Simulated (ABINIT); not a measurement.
# TaS2 (R3m): zone-centre phonons

Aim: the zone-centre modes of TaS2 (R3m).

Calculated with ABINIT 10.8.3; DFT LDA, scalar-relativistic, plane waves, PseudoDojo norm-conserving pseudopotentials.

**1. Starting point**

The structure is trigonal, space group R3m (No. 160). The conventional cell has a = 3.338 Å, b = 3.338 Å, c = 18.985 Å, α = 90.00°, β = 90.00°, γ = 120.00°. Ta has 6 S at 2.47 Å nearest. Nearest to S lie 3 Ta at 2.47 Å. Nearest to S lie 3 Ta at 2.47 Å. Farther neighbours and most contacts between anions are not listed.

**2. A first look**

A first run with smearing and empty bands tells whether the crystal has a gap, which decides between fixed occupations and smearing later on.

probe.abi

```
# ground state
tolvrs 1.0d-08
prtden 1
prtwf 1

# basis, mesh and filling
ecut 25.0
ngkpt 6 6 6
nshiftk 1
shiftk 0.0 0.0 0.0
istwfk *1
occopt 7
tsmear 0.005
nband 20
nstep 100
diemac 9.0
prtebands 0
prtgsr 0
useylm 1

# cell and atoms
acell 12.50108717 12.50108717 12.50108717
rprim 
    0.2522660237 0.1456458567 0.9566342758
    -0.2522660237 0.1456458567 0.9566342758
    0.0 -0.2912917134 0.9566342758
ntypat 2
znucl 73 16
natom 3
typat 1 2 2
xred 
    0.8332510100 0.8332510100 0.8332510100
    0.4181949200 0.4181949200 0.4181949200
    0.5815540700 0.5815540700 0.5815540700
pp_dirpath "./pseudo"
pseudos "Ta.upf, S.upf"
```

On the command line:

```console
> OMP_NUM_THREADS=1 mpirun -n 16 abinit probe.abi > probe.log
```

Numbers of over 12 decimals in the logs are rounded to 6 here.

probe.abo, the main output file:

```text
[banners, grids, parts of the stress and lines that vanish by symmetry left out]
- input  file    -> probe.abi
- output file    -> probe.abo
- root for input  files -> probei
[...]
Symmetries : space group R3 m (#160); Bravais hR (rhombohedral)
[...]
mpw =        2475          nfft =      216000          nkpt =          32
[...]
== DATASET  1 ==================================================================
[...]
cutoff_energies: {ecut:  25.0, pawecutdg:  -1.0, }
[...]
ETOT  1  -87.323885315511    -8.732E+01 6.134E-02 4.389E+02
 ETOT  2  -87.312032320674     1.185E-02 1.812E-02 2.576E+03
 ETOT  3  -87.401550912693    -8.952E-02 4.922E-03 2.481E+01
 ETOT  4  -87.402271079058    -7.202E-04 1.645E-03 1.054E+00
 ETOT  5  -87.402297322475    -2.624E-05 2.419E-03 6.980E-02
[...]
ETOT  9  -87.402298705573    -1.830E-10 3.743E-04 8.875E-08
 ETOT 10  -87.402298705576    -3.325E-12 4.473E-04 6.176E-09
 At SCF step   10       vres2   =  6.18E-09 < tolvrs=  1.00E-08 =>converged.
[...]
sigma(1 1)=  2.30861854E-04  sigma(3 2)=  0.00000000E+00
  sigma(2 2)=  2.30861854E-04  sigma(3 1)=  0.00000000E+00
  sigma(3 3)=  1.51514566E-04  sigma(2 1)=  0.00000000E+00
[...]
convergence: {deltae: -3.325E-12, res2:  6.176E-09, residm:  4.473E-04, diffor: null, }
etotal    :  -8.74022987E+01
[...]
sigma(1 1)=  2.30861854E-04  sigma(3 2)=  0.00000000E+00
  sigma(2 2)=  2.30861854E-04  sigma(3 1)=  0.00000000E+00
  sigma(3 3)=  1.51514566E-04  sigma(2 1)=  0.00000000E+00
[...]
- sigma(1 1)=  6.79219025E+00  sigma(3 2)=  0.00000000E+00
- sigma(2 2)=  6.79219023E+00  sigma(3 1)=  0.00000000E+00
- sigma(3 3)=  4.45771244E+00  sigma(2 1)=  0.00000000E+00
[...]
fcart     -1.0997960670E-18 -1.7620389445E-19  1.2168938597E-04
           strten      2.3086185432E-04  2.3086185355E-04  1.5151456606E-04
================================================================================

[key lines of the parts left out:]
pressure_GPa:  -6.0140E+00
```

Run time: 13 s. Hardware: 16 MPI ranks of Arm Neoverse V1, shared host.

Numbers from this step:

- volume per atom: 20.35 Å³
- pressure: -6.014 GPa
- gap on the k-mesh: 0 eV

No gap opens on this mesh, so smearing is kept; the printed pressure holds the stress of the finite basis too.

**3. Relaxing the cell and atoms**

The harmonic expansion needs vanishing forces, and a free crystal bears no stress, so cell and atoms are brought to rest. Stress is more sensitive to the basis than forces are: the last 3 Ha under the cutoff are smoothed with ecutsm, and the cutoff is raised above that of the later runs.

relax.abi

```
# relaxation
ionmov 2
optcell 2
dilatmx 1.08
ntime 40
tolmxf 1.0d-05
tolvrs 1.0d-14
prtwf 0
prtden 0
chksymtnons 0

# basis, mesh and filling
ecut 32.0
ecutsm 3.0
ngkpt 9 9 9
nshiftk 1
shiftk 0.0 0.0 0.0
istwfk *1
occopt 7
tsmear 0.01
nband 20
nstep 100
diemac 1000000.0
prtebands 0
prtgsr 0
useylm 1

# cell and atoms
acell 12.50108717 12.50108717 12.50108717
rprim 
    0.2522660237 0.1456458567 0.9566342758
    -0.2522660237 0.1456458567 0.9566342758
    0.0 -0.2912917134 0.9566342758
ntypat 2
znucl 73 16
natom 3
typat 1 2 2
xred 
    0.8332510100 0.8332510100 0.8332510100
    0.4181949200 0.4181949200 0.4181949200
    0.5815540700 0.5815540700 0.5815540700
pp_dirpath "./pseudo"
pseudos "Ta.upf, S.upf"
```

On the command line:

```console
> OMP_NUM_THREADS=1 mpirun -n 16 abinit relax.abi > relax.log
```

relax.abo, the main output file:

```text
[banners, grids, parts of the stress and lines that vanish by symmetry left out]
- input  file    -> relax.abi
- output file    -> relax.abo
- root for input  files -> relaxi
[...]
Symmetries : space group R3 m (#160); Bravais hR (rhombohedral)
[...]
mpw =        4511          nfft =      373248          nkpt =          85
[...]
== DATASET  1 ==================================================================
[...]
cutoff_energies: {ecut:  32.0, pawecutdg:  -1.0, }
[...]
ETOT  1  -87.322677666281    -8.732E+01 8.122E-02 7.382E+02
 ETOT  2  -87.341406592310    -1.873E-02 6.051E-02 3.137E+03
 ETOT  3  -87.403424362834    -6.202E-02 9.685E-03 1.437E+01
 ETOT  4  -87.403767402286    -3.430E-04 3.864E-03 4.096E+00
 ETOT  5  -87.403803864119    -3.646E-05 2.435E-03 2.975E-01
[...]
At SCF step   15       vres2   =  6.27E-15 < tolvrs=  1.00E-14 =>converged.
[...]
sigma(1 1)=  2.17936506E-04  sigma(3 2)=  0.00000000E+00
  sigma(2 2)=  2.17936505E-04  sigma(3 1)=  0.00000000E+00
  sigma(3 3)=  1.56240040E-04  sigma(2 1)=  0.00000000E+00
[...]
convergence: {deltae: -2.700E-13, res2:  6.266E-15, residm:  7.415E-05, diffor: null, }
etotal    :  -8.74038076E+01
[...]
ETOT  1  -87.279774525736    -8.728E+01 1.017E+02 9.665E+03
[...]
At SCF step   15       vres2   =  4.61E-16 < tolvrs=  1.00E-14 =>converged.
[...]
sigma(1 1)=  1.38273565E-04  sigma(3 2)=  0.00000000E+00
  sigma(2 2)=  1.38273564E-04  sigma(3 1)=  0.00000000E+00
  sigma(3 3)=  7.15168997E-05  sigma(2 1)=  0.00000000E+00
[...]
convergence: {deltae:  1.279E-13, res2:  4.614E-16, residm:  1.518E-06, diffor: null, }
etotal    :  -8.74050372E+01
[...]
ETOT  1  -87.138914768356    -8.714E+01 3.482E+03 2.066E+04
[...]
At SCF step   16       vres2   =  6.70E-16 < tolvrs=  1.00E-14 =>converged.
[...]
sigma(1 1)=  1.75177621E-05  sigma(3 2)=  0.00000000E+00
  sigma(2 2)=  1.75177613E-05  sigma(3 1)=  0.00000000E+00
  sigma(3 3)= -3.22699826E-05  sigma(2 1)=  0.00000000E+00
[...]
convergence: {deltae:  9.521E-13, res2:  6.699E-16, residm:  1.303E-05, diffor: null, }
etotal    :  -8.74056979E+01
[...]
ETOT  1  -87.404367714652    -8.740E+01 3.003E-01 1.194E+02
[...]
At SCF step   14       vres2   =  5.38E-16 < tolvrs=  1.00E-14 =>converged.
[...]
sigma(1 1)=  8.67975856E-06  sigma(3 2)=  0.00000000E+00
  sigma(2 2)=  8.67975774E-06  sigma(3 1)=  0.00000000E+00
  sigma(3 3)= -2.10873763E-05  sigma(2 1)=  0.00000000E+00
[...]
convergence: {deltae:  1.080E-12, res2:  5.379E-16, residm:  9.473E-09, diffor: null, }
etotal    :  -8.74057865E+01
[...]
ETOT  1  -87.394651164612    -8.739E+01 1.775E+03 9.440E+02
[...]
sigma(1 1)= -1.14287858E-05  sigma(3 2)=  0.00000000E+00
  sigma(2 2)= -1.14287867E-05  sigma(3 1)=  0.00000000E+00
[...]
convergence: {deltae: -2.160E-12, res2:  3.563E-15, residm:  1.684E-03, diffor: null, }
etotal    :  -8.74059678E+01
[...]
ETOT  1  -87.405801806233    -8.741E+01 1.641E-03 1.523E+01
[...]
convergence: {deltae: -2.132E-13, res2:  2.845E-15, residm:  6.252E-07, diffor: null, }
etotal    :  -8.74059948E+01
[...]
ETOT  1  -87.320531266928    -8.732E+01 1.398E+02 6.019E+03
[...]
convergence: {deltae:  1.393E-12, res2:  2.398E-15, residm:  6.602E-07, diffor: null, }
etotal    :  -8.74064623E+01
[...]
ETOT  1  -87.362639124429    -8.736E+01 3.370E+04 2.824E+03
[...]
convergence: {deltae: -5.116E-13, res2:  4.687E-15, residm:  1.349E-05, diffor: null, }
etotal    :  -8.74067385E+01
[...]
ETOT  1  -87.404850124791    -8.740E+01 7.795E-01 1.658E+02
[...]
convergence: {deltae: -4.391E-12, res2:  2.340E-16, residm:  2.684E-07, diffor: null, }
etotal    :  -8.74068450E+01
[...]
ETOT  1  -87.406379285983    -8.741E+01 9.916E-02 3.970E+01
[...]
convergence: {deltae: -2.132E-13, res2:  6.800E-16, residm:  1.269E-05, diffor: null, }
etotal    :  -8.74068804E+01
[...]
ETOT  1  -87.406813736212    -8.741E+01 1.185E+05 4.698E+00
[...]
convergence: {deltae:  8.953E-13, res2:  5.019E-15, residm:  1.801E-05, diffor: null, }
etotal    :  -8.74068809E+01
[...]
ETOT  1  -87.406880274736    -8.741E+01 1.422E-07 5.601E-02
[...]
convergence: {deltae:  8.100E-13, res2:  1.807E-15, residm:  1.163E-11, diffor: null, }
etotal    :  -8.74068811E+01
[...]
ETOT  1  -87.406880359739    -8.741E+01 2.759E-08 4.994E-02
[...]
At SCF step   11       vres2   =  6.15E-15 < tolvrs=  1.00E-14 =>converged.
[...]
sigma(2 2)= -6.77431310E-08  sigma(3 1)=  0.00000000E+00
  sigma(3 3)= -1.49298083E-07  sigma(2 1)=  0.00000000E+00
[...]
convergence: {deltae:  2.146E-12, res2:  6.146E-15, residm:  2.604E-11, diffor: null, }
etotal    :  -8.74068812E+01
[...]
ETOT  1  -87.406881119640    -8.741E+01 1.311E-09 8.253E-03
[...]
ETOT  9  -87.406881232315     1.279E-13 2.710E-12 5.000E-14
 ETOT 10  -87.406881232316    -9.948E-13 4.283E-13 3.868E-15
 At SCF step   10       vres2   =  3.87E-15 < tolvrs=  1.00E-14 =>converged.
[...]
sigma(1 1)= -7.56266463E-09  sigma(3 2)=  0.00000000E+00
  sigma(2 2)= -7.56359293E-09  sigma(3 1)=  0.00000000E+00
  sigma(3 3)= -1.35943778E-08  sigma(2 1)=  0.00000000E+00
[...]
convergence: {deltae: -9.948E-13, res2:  3.868E-15, residm:  4.283E-13, diffor: null, }
etotal    :  -8.74068812E+01
[...]
At Broyd/MD step  14, gradients are converged :
[...]
sigma(1 1)= -7.56266463E-09  sigma(3 2)=  0.00000000E+00
  sigma(2 2)= -7.56359293E-09  sigma(3 1)=  0.00000000E+00
  sigma(3 3)= -1.35943778E-08  sigma(2 1)=  0.00000000E+00
[...]
- sigma(1 1)= -2.22501275E-04  sigma(3 2)=  0.00000000E+00
- sigma(2 2)= -2.22528587E-04  sigma(3 1)=  0.00000000E+00
- sigma(3 3)= -3.99960404E-04  sigma(2 1)=  0.00000000E+00
[...]
fcart      8.1493868703E-23 -3.0808593869E-22 -6.2234078050E-07
           strten     -7.5626646317E-09 -7.5635929308E-09 -1.3594377824E-08
================================================================================

[key lines of the parts left out:]
pressure_GPa:   2.8166E-04
Total energy (etotal) [Ha]= -8.74068812323158E+01
```

Run time: 17 min. Hardware: 16 MPI ranks.

Relaxation path:

| step | energy less that of the first step (eV) | largest force (eV/Å) | volume (Å³) |
| --- | --- | --- | --- |
| 1 | 0.0000 | 0.3549 | 61.05 |
| 2 | -0.0335 | 0.0457 | 59.97 |
| 3 | -0.0514 | 0.3282 | 58.49 |
| 4 | -0.0538 | 0.2876 | 58.34 |
| 5 | -0.0588 | 0.0825 | 57.88 |
| 6 | -0.0595 | 0.0640 | 57.80 |
| 7 | -0.0722 | 0.1443 | 55.96 |
| 8 | -0.0798 | 0.2020 | 54.42 |
| 9 | -0.0827 | 0.1276 | 54.51 |
| 10 | -0.0836 | 0.0263 | 54.59 |
| 11 | -0.0836 | 0.0185 | 54.54 |
| 12 | -0.0836 | 0.0095 | 54.54 |
| 13 | -0.0836 | 0.0003 | 54.55 |
| 14 | -0.0836 | 0.0000 | 54.55 |

| conventional cell, symmetrised | before | after | change |
| --- | --- | --- | --- |
| a (Å) | 3.338 | 3.267 | -2.1 % |
| b (Å) | 3.338 | 3.267 | -2.1 % |
| c (Å) | 18.985 | 17.708 | -6.7 % |
| volume (Å³/atom) | 20.35 | 18.18 | -10.7 % |

The atoms that moved most (Å, as changes of fractional coordinates times the final cell):

| atom | dx | dy | dz | length |
| --- | --- | --- | --- | --- |
| S2 | 0.000 | 0.000 | -0.104 | 0.104 |
| S3 | 0.000 | 0.000 | 0.102 | 0.102 |

The relaxed structure:

```cif
data_structure
_symmetry_space_group_name_H-M 'P 1'
_symmetry_Int_Tables_number 1
_cell_length_a 6.1967
_cell_length_b 6.1967
_cell_length_c 6.1967
_cell_angle_alpha 30.565
_cell_angle_beta 30.565
_cell_angle_gamma 30.565
_cell_volume 54.55
loop_
_atom_site_label
_atom_site_type_symbol
_atom_site_fract_x
_atom_site_fract_y
_atom_site_fract_z
_atom_site_occupancy
Ta1 Ta 0.83337 0.83337 0.83337 1
S2 S 0.41231 0.41231 0.41231 1
S3 S 0.58732 0.58732 0.58732 1
```

Numbers from this step:

```
volume per atom : 18.18 Å³
pressure        : 2.82e-4 GPa
```

The volume changes by -10.7 % in this run and stands -10.7 % from the first cell.

**4. Ground state**

First-order wavefunctions inherit every error of the ground state, hence the very tight tolvrs. Smearing stays on, as the first look found no gap above 0.3 eV.

gs.abi

```
# ground state
tolvrs 1.0d-16
prtden 1
prtwf 1

# basis, mesh and filling
ecut 25.0
ngkpt 9 9 9
nshiftk 1
shiftk 0.0 0.0 0.0
istwfk *1
occopt 7
tsmear 0.01
nband 20
nstep 100
diemac 1000000.0
prtebands 0
prtgsr 0
useylm 1

# cell and atoms
acell 11.71015878 11.71015878 11.71015878
rprim 
    0.2635758315 0.1521755774 0.9525599061
    -0.2635758315 0.1521755774 0.9525599061
    0.0 -0.3043511545 0.9525599061
ntypat 2
znucl 73 16
natom 3
typat 1 2 2
xred 
    0.8333701198 0.8333701198 0.8333701198
    0.4123063421 0.4123063421 0.4123063421
    0.5873235381 0.5873235381 0.5873235381
pp_dirpath "./pseudo"
pseudos "Ta.upf, S.upf"
```

On the command line:

```console
> OMP_NUM_THREADS=1 mpirun -n 16 abinit gs.abi > gs.log
```

gs.abo, the main output file:

```text
[banners, grids, parts of the stress and lines that vanish by symmetry left out]
- input  file    -> gs.abi
- output file    -> gs.abo
- root for input  files -> gsi
[...]
Symmetries : space group R3 m (#160); Bravais hR (rhombohedral)
[...]
mpw =        2211          nfft =      157464          nkpt =          85
[...]
== DATASET  1 ==================================================================
[...]
cutoff_energies: {ecut:  25.0, pawecutdg:  -1.0, }
[...]
ETOT  1  -87.338227589926    -8.734E+01 8.695E-02 2.704E+02
 ETOT  2  -87.367144530722    -2.892E-02 1.589E-02 8.699E+02
 ETOT  3  -87.405900514125    -3.876E-02 4.925E-03 1.807E+01
 ETOT  4  -87.406657074483    -7.566E-04 3.428E-03 1.358E+00
 ETOT  5  -87.406688572884    -3.150E-05 1.742E-03 3.377E-02
[...]
ETOT 15  -87.406689442851     3.695E-13 9.894E-06 1.510E-15
 ETOT 16  -87.406689442851    -1.990E-13 1.711E-06 3.851E-17
 At SCF step   16       vres2   =  3.85E-17 < tolvrs=  1.00E-16 =>converged.
[...]
sigma(1 1)=  6.72752168E-06  sigma(3 2)= -7.55005435E-13
  sigma(2 2)=  6.72751869E-06  sigma(3 1)=  0.00000000E+00
  sigma(3 3)=  6.87655791E-06  sigma(2 1)=  0.00000000E+00
[...]
convergence: {deltae: -1.990E-13, res2:  3.851E-17, residm:  1.711E-06, diffor: null, }
etotal    :  -8.74066894E+01
[...]
sigma(1 1)=  6.72752168E-06  sigma(3 2)= -7.55005435E-13
  sigma(2 2)=  6.72751869E-06  sigma(3 1)=  0.00000000E+00
  sigma(3 3)=  6.87655791E-06  sigma(2 1)=  0.00000000E+00
[...]
- sigma(1 1)=  1.97930521E-01  sigma(3 2)= -2.22130268E-08
- sigma(2 2)=  1.97930434E-01  sigma(3 1)=  0.00000000E+00
- sigma(3 3)=  2.02315319E-01  sigma(2 1)=  0.00000000E+00
[...]
fcart     -3.4244327497E-22  1.1752749151E-21  8.4918003079E-08
           strten      6.7275216813E-06  6.7275186948E-06  6.8765579073E-06
================================================================================

[key lines of the parts left out:]
pressure_GPa:  -1.9939E-01
```

The job ended after 37 s (16 MPI ranks).

Read from the output:

```yaml
pressure: -0.1994 GPa
```

The cell stands at -0.20 GPa: the relaxation ran with a smoothed and higher cutoff, and the difference is a stress of the finite basis.

[end of part 1 of 3]

[Host names and launcher messages were left out of these logs when they were recorded.]

[Logs are printed without paths, hosts, clocks, repeated set-up lines and the standing remarks that a program may print on its own settings, such as how far it seeks lower states.]

[Hosts, paths, dates, database ids (printed as entryN), source tags and the programs' standing remarks are cut or masked in the printed files.]
